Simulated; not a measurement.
# SiC (F-43m): N_C, q = +1

One charge state (+1) of a substitutional impurity in SiC (F-43m), run in a cell of 54 host atoms with 1 C taken out and 1 N put in.

Method: plane-wave PAW DFT, r2SCAN; relaxation and single points of a defect supercell at fixed charge in a uniform background.

### 1. The structure

The cell holds 54 atoms: 27 Si, 26 C and 1 N. Its edges and angles: a = 9.242 Å, b = 9.242 Å, c = 9.242 Å, α = 60.0°, β = 60.0°, γ = 60.0°. It derives from SiC (space group F-43m). Nearest the centre at fractional (0.417, 0.417, 0.417): N28 at 0.00 Å, Si29 at 1.89 Å, Si33 at 1.89 Å, Si45 at 1.89 Å, Si27 at 1.89 Å, C46 at 3.08 Å, C34 at 3.08 Å, C16 at 3.08 Å. The cell carries charge +1.

As a file:

```xyz
54
Lattice="0.0000 6.5349 6.5349 6.5349 0.0000 6.5349 6.5349 6.5349 0.0000" Properties=species:S:1:pos:R:3 pbc="T T T"
Si    0.0000    0.0000    0.0000
C     1.0891    1.0891    1.0891
Si    2.1783    2.1783    0.0000
C     3.2674    3.2674    1.0891
Si    4.3566    4.3566    0.0000
C     5.4457    5.4457    1.0891
Si    2.1783    0.0000    2.1783
C     3.2674    1.0891    3.2674
Si    4.3566    2.1783    2.1783
C     5.4457    3.2674    3.2674
Si    6.5349    4.3566    2.1783
C     7.6240    5.4457    3.2674
Si    4.3566    0.0000    4.3566
C     5.4457    1.0891    5.4457
Si    6.5349    2.1783    4.3566
C     7.6240    3.2674    5.4457
Si    8.7132    4.3566    4.3566
C     9.8023    5.4457    5.4457
Si    0.0000    2.1783    2.1783
C     1.0891    3.2674    3.2674
Si    2.1783    4.3566    2.1783
C     3.2674    5.4457    3.2674
Si    4.3566    6.5349    2.1783
C     5.4457    7.6240    3.2674
Si    2.1783    2.1783    4.3566
C     3.2674    3.2674    5.4457
Si    4.3566    4.3566    4.3566
N     5.4457    5.4457    5.4457
Si    6.5349    6.5349    4.3566
C     7.6240    7.6240    5.4457
Si    4.3566    2.1783    6.5349
C     5.4457    3.2674    7.6240
Si    6.5349    4.3566    6.5349
C     7.6240    5.4457    7.6240
Si    8.7132    6.5349    6.5349
C     9.8023    7.6240    7.6240
Si    0.0000    4.3566    4.3566
C     1.0891    5.4457    5.4457
Si    2.1783    6.5349    4.3566
C     3.2674    7.6240    5.4457
Si    4.3566    8.7132    4.3566
C     5.4457    9.8023    5.4457
Si    2.1783    4.3566    6.5349
C     3.2674    5.4457    7.6240
Si    4.3566    6.5349    6.5349
C     5.4457    7.6240    7.6240
Si    6.5349    8.7132    6.5349
C     7.6240    9.8023    7.6240
Si    4.3566    4.3566    8.7132
C     5.4457    5.4457    9.8023
Si    6.5349    6.5349    8.7132
C     7.6240    7.6240    9.8023
Si    8.7132    8.7132    8.7132
C     9.8023    9.8023    9.8023
```

The host's dielectric constants go in as inputs: 7.06 for the electrons alone, 10.43 with the ions, computed on the host (DFPT, PBEsol, on the r2SCAN cell), and a cell off the functional's own equilibrium shifts the ionic part.

The cell's shortest repeat is 9.2 Å.

### 2. Geometry, r2SCAN

Each atom starts 0.05 Å or so off its site in a random direction: a symmetric start keeps its symmetry, and would miss off-centre moves and Jahn–Teller distortions. Forces are taken on a 2×2×2 shifted mesh. The cell holds 1 electron fewer than the neutral one, with a uniform background that keeps it neutral on the whole.

Input file qp1.relax/input.yaml:

```yaml
crystal:
  lattice:
    - [0.0, 2.17829624, 2.17829624]
    - [2.17829624, 0.0, 2.17829624]
    - [2.17829624, 2.17829624, 0.0]
  atoms:
    - { symbol: Si, position: [0.0, 0.0, 0.0] }
    - { symbol: C, position: [0.25, 0.25, 0.25] }
  supercell: [3, 3, 3]
  defects: [{ substitution: { at: 27, symbol: "N" } }]
total_charge: 1
basis:
  ecutwfc: 500
  xc_grid: 2
hamiltonian:
  xc: r2scan
  pseudopotentials: { kind: paw, paw: { folder: soft_1 } }
kpoints:
  mp_grid: { grid: [2, 2, 2], shift: [0.5, 0.5, 0.5] }
scf:
  occupations: { method: fixed }
  max_iter: 60
output:
  forces: true
  charged_corrections: { epsilon: 7.06, static_epsilon: 10.43 }
relax:
  f_tol: 0.02
  max_steps: 80
  random_displacement: { amplitude: 0.05, seed: 9417 }
checkpoint:
  write: "../qp1.relax.run"
  compress: false
  write_wavefunctions: true
  write_every: 100000
```

Run with:

```sh
$ dft run input.yaml --threads 4 --pin off --max-ram 7536MiB --backend cpu --events-out ev --progress --plain --runs-dir out
```

Numbers of over 12 decimals in the logs are rounded to 6 here.

Log:

```text
[... repeated set-up lines and file paths are left out, and long positions are rounded to six places ...]
Engine: dft, x86_64-unknown-linux-gnu
Pseudopotentials: kind: paw
Pseudopotential: Si, paw, valence charge 4, recommended cutoff 500 eV (meta_gga), soft_1/Si.paw
Pseudopotential: C, paw, valence charge 4, recommended cutoff 500 eV (meta_gga), soft_1/C.paw
Pseudopotential: N, paw, valence charge 5, recommended cutoff 500 eV (meta_gga), soft_1/N.paw
Functional definition: r2SCAN
  parameter k0 = 0.174
  parameter k1 = 0.065
  parameter a1 = 4.9479
  exchange = r2scan_x(k0 = k0, k1 = k1, a1 = a1)
  correlation = r2scan_c
Crystal: 54 atoms, lattice volume = 558.142 Å³
Basis set: ecut = 500 eV, 14163 PW (Γ), exchange–correlation on 144×144×144 points (8 copies of the dense FFT grid, shifted against one another)
Bands: 162, of which v1, the nominal top of the filled ones, is band 108 counted from 1 (107 counted from 0)
Symmetry: 1 space group operations
k-points: 4 of 8 (time reversal used)
Non-local potential: Si, projectors of the file, l = 0: 2, l = 1: 2, l = 2: 1
Non-local potential: C, projectors of the file, l = 0: 2, l = 1: 2, l = 2: 1
Non-local potential: N, projectors of the file, l = 0: 2, l = 1: 2, l = 2: 1
PAW form: soft (Blöchl's): semilocal exchange-correlation on the pseudo side does not see the compensation charge
PAW frozen core: Si, regenerated for the run's functional (the file was generated under x = pbe(κ = 0.804, μ = 0.219515), c = pbe(β = 0.066725))
PAW frozen core: C, regenerated for the run's functional (the file was generated under x = pbe(κ = 0.804, μ = 0.219515), c = pbe(β = 0.066725))
PAW frozen core: N, regenerated for the run's functional (the file was generated under x = pbe(κ = 0.804, μ = 0.219515), c = pbe(β = 0.066725))
PAW one-centre angular grid: Si, 302 points (default); XC on 160 Gauss nodes
PAW one-centre angular grid: C, 302 points (default); XC on 219 of its mesh's 2255 points in the sphere
PAW one-centre angular grid: N, 302 points (default); XC on 160 Gauss nodes
Initial density: superposition of atomic densities (chi_scale 0.1, normalization cell, long waves kept (reshape's long-wave potential 0.16 eV rms))
Initial wavefunctions: pseudopotential atomic-orbital guess
Functional: x = r2scan, c = r2scan; τ floored in thin density (d = 2e-4 eV/Å³)
SCF iter   1: F=—  HF=-24242.100954 eV  |F-HF|=—  |Δ(HF+E_count)|=         —  Δρ=1.36e-1  dr2=1.35e2  dr2_τ=1.41e1  ethr=3.10e-3  ⟨swp⟩=5.0  Hψ=2268  notcnv=0  defer=204
preconditioner: auto → Resta (q_TF=auto, 2.329 Å⁻¹)  ε∞=3.9  [insulator: Δε(μ)=3.709 eV  Ē_g=13.665 eV  n_scr=112 (ndim 8)  ℏωp=23.1 eV  f_vac=0.000  ε∞_Penn≈3.9]
SCF iter   2: F=—  HF=-24208.011554 eV  |F-HF|=—  |Δ(HF+E_count)|=    3.41e1  Δρ=5.01e-2  dr2=1.41e1  dr2_τ=1.53e0  ethr=3.10e-3  ⟨swp⟩=4.0  Hψ=1725  notcnv=0  defer=199
SCF iter   3: F=—  HF=-24208.498189 eV  |F-HF|=—  |Δ(HF+E_count)|=   4.87e-1  Δρ=1.92e-2  dr2=1.41e0  dr2_τ=4.99e-2  ethr=3.10e-3  ⟨swp⟩=3.0  Hψ=913  notcnv=0  defer=204
SCF iter   4: F=—  HF=-24208.754026 eV  |F-HF|=—  |Δ(HF+E_count)|=   2.56e-1  Δρ=3.00e-3  dr2=4.42e-2  dr2_τ=7.44e-3  ethr=6.52e-4  ⟨swp⟩=2.5  Hψ=1010  notcnv=0  defer=204
SCF iter   5: F=—  HF=-24208.749933 eV  |F-HF|=—  |Δ(HF+E_count)|=   4.09e-3  Δρ=1.02e-3  dr2=4.32e-3  dr2_τ=8.69e-4  ethr=2.05e-5  ⟨swp⟩=3.0  Hψ=986  notcnv=0  defer=208
SCF iter   6: F=—  HF=-24208.749847 eV  |F-HF|=—  |Δ(HF+E_count)|=   8.60e-5  Δρ=2.23e-4  dr2=2.37e-4  dr2_τ=1.85e-5  ethr=2.00e-6  ⟨swp⟩=2.0  Hψ=1088  notcnv=0  defer=208
SCF iter   7: F=—  HF=-24208.749958 eV  |F-HF|=—  |Δ(HF+E_count)|=   1.11e-4  Δρ=5.28e-5  dr2=1.34e-5  dr2_τ=8.68e-7  ethr=1.10e-7  ⟨swp⟩=2.0  Hψ=883  notcnv=0  defer=208
SCF iter   8: F=-24208.749961 eV  HF=-24208.749961 eV  |F-HF|=6.79e-7  |Δ(HF+E_count)|=   3.02e-6  Δρ=1.37e-5  dr2=1.26e-6  dr2_τ=1.69e-7  ethr=4.63e-9  ⟨swp⟩=4.0  Hψ=1852  notcnv=0
SCF 1 converged in 8 iterations: F = -24208.749961 eV  dr2 = 1.26e-6
  greatest PAW one-centre occupation: 0.798 electrons in one spin orbital (limit 2), on the N atom at site 27 (counted from 0), in its partial waves of l = 0
relax step   1: F+E_penalty+E_count = -24208.74996064 eV  Δ(F+E_penalty+E_count) = +0.000e0 eV  max|allowed force component| = 2.291e0 eV/Å  Δτ_max = 0.0000 Å  (8 SCF iters, dr2 threshold 1.00e-5 eV, accepted)
[... the SCF cycles and remarks between the steps are left out from here to the last step ...]
relax step   2: F+E_penalty+E_count = -24210.53061304 eV  Δ(F+E_penalty+E_count) = -1.781e0 eV  max|allowed force component| = 1.130e0 eV/Å  Δτ_max = 0.0691 Å  (5 SCF iters, dr2 threshold 1.00e-4 eV, accepted)
relax step   3: F+E_penalty+E_count = -24211.02501899 eV  Δ(F+E_penalty+E_count) = -4.944e-1 eV  max|allowed force component| = 2.900e-2 eV/Å  Δτ_max = 0.0424 Å  (5 SCF iters, dr2 threshold 7.98e-5 eV, accepted)
relax step   4: F+E_penalty+E_count = -24211.02502182 eV  Δ(F+E_penalty+E_count) = -2.837e-6 eV  max|allowed force component| = 2.912e-2 eV/Å  Δτ_max = 0.0000 Å  (4 SCF iters, accepted)
SCF iter   1: F=—  HF=-24211.025538 eV  |F-HF|=—  |Δ(HF+E_count)|=         —  Δρ=1.64e-4  dr2=1.60e-4  dr2_τ=2.29e-4  ethr=1.63e-6  ⟨swp⟩=5.0  Hψ=1298  notcnv=0  defer=207
SCF iter   2: F=—  HF=-24211.025534 eV  |F-HF|=—  |Δ(HF+E_count)|=   4.43e-6  Δρ=9.11e-5  dr2=4.37e-5  dr2_τ=3.44e-7  ethr=7.41e-8  ⟨swp⟩=2.5  Hψ=1008  notcnv=0  defer=207
SCF iter   3: F=—  HF=-24211.025294 eV  |F-HF|=—  |Δ(HF+E_count)|=   2.40e-4  Δρ=1.37e-5  dr2=6.15e-7  dr2_τ=1.23e-7  ethr=2.02e-8  ⟨swp⟩=2.0  Hψ=891  notcnv=0  defer=193
SCF iter   4: F=-24211.025295 eV  HF=-24211.025295 eV  |F-HF|=1.76e-8  |Δ(HF+E_count)|=   3.14e-7  Δρ=4.33e-6  dr2=7.55e-8  dr2_τ=7.43e-9  ethr=4.63e-11  ⟨swp⟩=5.0  Hψ=2283  notcnv=0
SCF 5 converged in 4 iterations: F = -24211.025295 eV  dr2 = 7.55e-8
relax step   5: F+E_penalty+E_count = -24211.02529457 eV  Δ(F+E_penalty+E_count) = -2.727e-4 eV  max|allowed force component| = 4.223e-3 eV/Å  Δτ_max = 0.0022 Å  (4 SCF iters, accepted)
NSCF: frozen V_eff on 4 k-points
the band table was solved once a step of the walk had ended and its energy, with any forces and stress, was formed, with the checks that follow a solve (3815 applications of the Hamiltonian). They found nothing against the state; [...]
iter 1 solved again at ethr=3.49e-11 eV; its pass at ethr=3.10e-3 eV (dr2=7.54e-8 eV) is discarded
SCF iter   1: F=—  HF=-24211.025295 eV  |F-HF|=—  |Δ(HF+E_count)|=         —  Δρ=4.33e-6  dr2=7.54e-8  dr2_τ=7.42e-9  ethr=3.49e-11  ⟨swp⟩=1.0  Hψ=1812  notcnv=0
SCF iter   2: F=-24211.025295 eV  HF=-24211.025295 eV  |F-HF|=1.60e-8  |Δ(HF+E_count)|=   2.06e-8  Δρ=2.52e-6  dr2=2.23e-8  dr2_τ=1.07e-9  ethr=3.49e-11  ⟨swp⟩=4.0  Hψ=1786  notcnv=0
SCF 6 converged in 2 iterations: F = -24211.025295 eV  dr2 = 2.23e-8
NSCF: frozen V_eff on 4 k-points
the band table was solved once a step of the walk had ended and its energy, with any forces and stress, was formed, with the checks that follow a solve (2446 applications of the Hamiltonian). They found nothing against the state; [...]
SCF converged after 2 iterations
Free energy (F): -24211.025295 eV
Harris-Foulkes:  -24211.025295 eV  (|F-HF|=1.60e-8)
Internal energy: -24211.025295 eV  (E = F + TS)
E sigma→0 (E₀):  -24211.025295 eV
Fermi energy:    9.254113 eV
--- Per-component energies (eV) ---
  E_band       = 673.783887
  E_kinetic    = 3632.968979
  E_local      = -2676.352143  (includes V_loc(G=0)·N_el)
  E_nonlocal   = 1193.411847
  E_hartree    = 911.817385
  E_xc         = -2739.066090
  E_vxc        = -3183.281528  (∫ρ·V_xc dr)
  E_paw        = -16764.763145  (= ΣΔE_a)
  E_vpaw       = -265.198378  (= ΣTr[D̂ρ^β])
  E_aug_tail   = 0.000375  (compensation charges beyond the density's cutoff)
  E_vtau       = 148.599982  (kinetic-family band-sum trace: ∫τ·v_τ [+ j·A + Jᵃ·Aᵃ] dr)
  E_ewald      = -7766.305122
  E_core_change = -2.737379  (= ΣΔE_core)
  E_smearing   = -0.000000  (= −TS)
  E_closure    = -0.000000  (closes the sum)
  E_deformation_potential = 18.055417  (in the stress; not in F)
  Σ components = -24211.025295   (vs F -24211.025295, Δ=0.00e0)
--- Forces (eV/Å), atoms counted from 1 ---
  atom   1  Si    -0.00026819     0.00112382     0.00004549
  atom   2  C     -0.00005678    -0.00080351     0.00013856
  [... 9 atoms left out ...]
  atom  12  C     -0.00061029    -0.00171316     0.00125196
  [... 3 atoms left out ...]
  atom  16  C      0.00181746    -0.00152739     0.00049995
  [... 10 atoms left out ...]
  atom  27  Si    -0.00176095     0.00017018    -0.00418484
  atom  28  N     -0.00097277     0.00038421    -0.00246050
  atom  29  Si    -0.00270773    -0.00012301    -0.00145312
  atom  30  C      0.00159222     0.00023102    -0.00016250
  [... 2 atoms left out ...]
  atom  33  Si    -0.00130030     0.00055977    -0.00340485
  atom  34  C      0.00293159    -0.00056929     0.00287142
  [... 10 atoms left out ...]
  atom  45  Si    -0.00108571     0.00018159    -0.00258010
  atom  46  C     -0.00040071     0.00095606     0.00179060
  [... 8 atoms left out ...]
  max |Σ_I F_I| component: 6.38e-3 eV/Å
--- Charged-cell corrections in eV (Makov–Payne, q = +1.000 e, ε = 10.430) ---
  F (periodic)     = -24211.025295  (uncorrected; the corrections below are reported, never added to it)
  E_corr1          = +0.242156  (monopole, q²α_M/2εL)
  F Makov-Payne    = -24210.783138  (F + E_corr1; no measured alignment; for a localised charge, not one spread in a band: unchecked)
  no potential alignment in this run, which stands beside a crystal: run the host's input off dft write-host-input, and read the two finished runs by dft place-levels (neither reads a slab, a wire or a sheet, whose cell leaves a vacuum)
--- Band table (eV) ---
  k-point 0: bands = ["-8.1408", "-6.4030", "-5.4449", "-4.8678", [... 154 left out ...] "17.8897", "17.8899", "18.3194", "18.3195"]
  k-point 1: bands = ["-8.1264", "-6.1429", "-5.7774", "-5.4153", [... 154 left out ...] "17.8793", "17.9834", "18.0057", "18.0261"]
  [... further k-points left out ...]
--- Relaxed structure (5 steps of the walk, 5 accepted, 0 SCFs on fresh bases) ---
  F+E_penalty+E_count = -24211.02529457 eV   max|allowed force component| = 4.223e-3 eV/Å
  atoms:
    - { symbol: Si, position: [-0.000748, 0.000371, 6.336821844067343e-5] }
    - { symbol: C, position: [0.082674, 0.083777, 0.083496] }
    [... 9 atoms left out ...]
    - { symbol: C, position: [0.083814, 0.417552, 0.748448] }
    [... 3 atoms left out ...]
    - { symbol: C, position: [0.083831, 0.748711, 0.417260] }
    [... 10 atoms left out ...]
    - { symbol: Si, position: [0.331511, 0.332635, 0.332295] }
    - { symbol: N, position: [0.416089, 0.417208, 0.416873] }
    - { symbol: Si, position: [0.331521, 0.332652, 0.670552] }
    - { symbol: C, position: [0.416462, 0.417562, 0.748448] }
    [... 2 atoms left out ...]
    - { symbol: Si, position: [0.331536, 0.670862, 0.332324] }
    - { symbol: C, position: [0.416468, 0.748722, 0.417271] }
    [... 10 atoms left out ...]
    - { symbol: Si, position: [0.669751, 0.332656, 0.332318] }
    - { symbol: C, position: [0.747634, 0.417570, 0.417267] }
    [... 8 atoms left out ...]
```

The job ended after 2.3 min (4 threads of Intel Xeon Platinum 8259CL at 2.50GHz (Skylake/Cascade Lake), shared host; peak memory 2.8 GiB; 8.2 min of CPU time).

The steps of the relaxation:

| step | energy less that of the first step (eV) | largest force component (eV/Å) |
| --- | --- | --- |
| 1 | 0.0000 | 2.2908 |
| 2 | -1.7807 | 1.1297 |
| 3 | -2.2751 | 0.0290 |
| 4 | -2.2751 | 0.0291 |
| 5 | -2.2753 | 0.0042 |

The atoms that moved most (Å, from the sites as typed, ahead of the random displacement, the mean shift of all atoms taken out):

| atom | dx | dy | dz | length |
| --- | --- | --- | --- | --- |
| Si27 | -0.016 | -0.016 | -0.016 | 0.028 |
| Si33 | 0.016 | -0.016 | 0.016 | 0.028 |
| Si45 | -0.016 | 0.016 | 0.016 | 0.028 |
| Si29 | 0.016 | 0.016 | -0.016 | 0.028 |
| C16 | -0.009 | 0.010 | -0.005 | 0.014 |
| C32 | -0.005 | 0.009 | -0.009 | 0.014 |
| C40 | 0.009 | -0.009 | -0.005 | 0.014 |
| C22 | 0.009 | 0.005 | 0.009 | 0.014 |

The largest force component ends at 0.0042 eV/Å, within the tolerance of 0.02 eV/Å. The energy fell by 2.28 eV, counted from the randomly displaced start.

Neighbours of N28 at the end:

| atom | distance (Å) |
| --- | --- |
| Si33 | 1.914 |
| Si45 | 1.914 |
| Si29 | 1.914 |
| Si27 | 1.915 |
| C32 | 3.067 |
| C16 | 3.067 |
| C44 | 3.067 |
| C40 | 3.067 |
| C34 | 3.067 |
| C26 | 3.067 |
| C10 | 3.067 |
| C22 | 3.068 |
| C46 | 3.068 |
| C12 | 3.068 |
| C24 | 3.068 |
| C30 | 3.068 |

[end of part 1 of 2]

[Logs are printed without paths, hosts, clocks, repeated set-up lines and the standing remarks that a program may print on its own settings, such as how far it seeks lower states.]

[Hosts, paths, dates, database ids (printed as entryN), source tags and the programs' standing remarks are cut or masked in the printed files.]

[A defect's name tells the site on which it was built; relaxed atoms can leave that site.]

[For some hosts the program warned that the k-mesh of the response run may be too coarse for force constants and the static dielectric constant; such warnings are not shown here.]
